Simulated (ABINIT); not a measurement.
A series of runs on MgO (P6_3/mmc).

```xyz
4
Lattice="3.4864 0.0000 0.0000 -1.7432 3.0193 0.0000 0.0000 0.0000 4.1780" Properties=species:S:1:pos:R:3 pbc="T T T"
Mg    1.7432    1.0064    3.1335
Mg    0.0000    2.0129    1.0445
O     1.7432    1.0064    1.0445
O     0.0000    2.0129    3.1335
```

The cell and positions are those that the Materials Project relaxed with its own functionals (PBE, PBE+U or r2SCAN), kept fixed. This is not the form that MgO usually takes at ambient conditions.

One G0W0 run on PBEsol (3×3×4 mesh, 167 bands, screening to 179.6 eV, Godby-Needs plasmon pole) corrected all points of the mesh. The rows give the lowest empty level at some of them and its correction, each set counted from its own valence top. Program: ABINIT 10.8.3.

```
              k point  PBEsol level (eV)  correction (eV)
                    Γ              3.345            2.134
(0.333, 0.000, 0.000)              6.122            2.469
(0.333, 0.333, 0.000)               7.17            2.519
(0.333, 0.333, 0.500)              8.026            2.511
```

**Question.** Fit the values against the PBEsol level by a straight line and predict the withheld point, (0.000, 0.000, 0.500) (PBEsol level = 6.375). How good is the prediction?

Least squares: the means are x = 6.166 and y = 2.408 eV; Σ(x − x̄)(y − ȳ) = 1.072 and Σ(x − x̄)² = 12.43, so the slope is 0.08621.

correction: 1.877 +0.0862 x eV, with an r.m.s. residual of 0.048 eV. It predicts 2.426 eV; the run gave 2.409 eV, a miss of −0.017 eV, 4 % of the range of the series. The prediction is good.

A rigid shift has slope zero. Here the lowest empty band is stretched by 8.6 %, and over these points the correction spans 0.38 eV.

Limits: not at the basis limit; coarse k mesh.

Measured cost of this study's runs, whether or not they are used above (ABINIT, PBEsol, MgO, 4 atoms, cutoff 38 Ha), all on 8 MPI ranks of Arm Neoverse V2, shared host:

| run | k-mesh | bands | screening cutoff | frequencies | wall time |
| --- | --- | --- | --- | --- | --- |
| SCF | 6×6×6 | – | – | – | 11 s |
| states at fixed density | 3×3×4 | 175 | – | – | 51 s |
| screening | 3×3×4 | 167 | 6.6 Ha | plasmon pole | 19 s |
| G0W0 self-energy | 3×3×4 | 167 | 6.6 Ha | plasmon pole | 2.3 min |

Each time is that of one step. Some steps read the files of earlier runs, which need not all be listed here.

[Paths, hosts, dates, memory and timing lines, banners, echoed tables and standing remarks are left out of the program output.]

[Logs are printed without paths, hosts, clocks, repeated set-up lines and the standing remarks that a program may print on its own settings, such as how far it seeks lower states.]

[Runs of the session that timed out or met a known fault of the program may be left out.]

[Hosts, paths, dates, database ids (printed as entryN), source tags and the programs' standing remarks are cut or masked in the printed files.]

[G0W0 gaps are taken among the corrected bands and points alone; a level outside them can change the order at an edge.]

[Where the unnamed code stands beside ABINIT at settings called matched, ABINIT's density can come from a denser mesh and the files from another edition; pairs whose starting gaps differed by over 0.03 eV were left out, so agreement reads better than it is.]
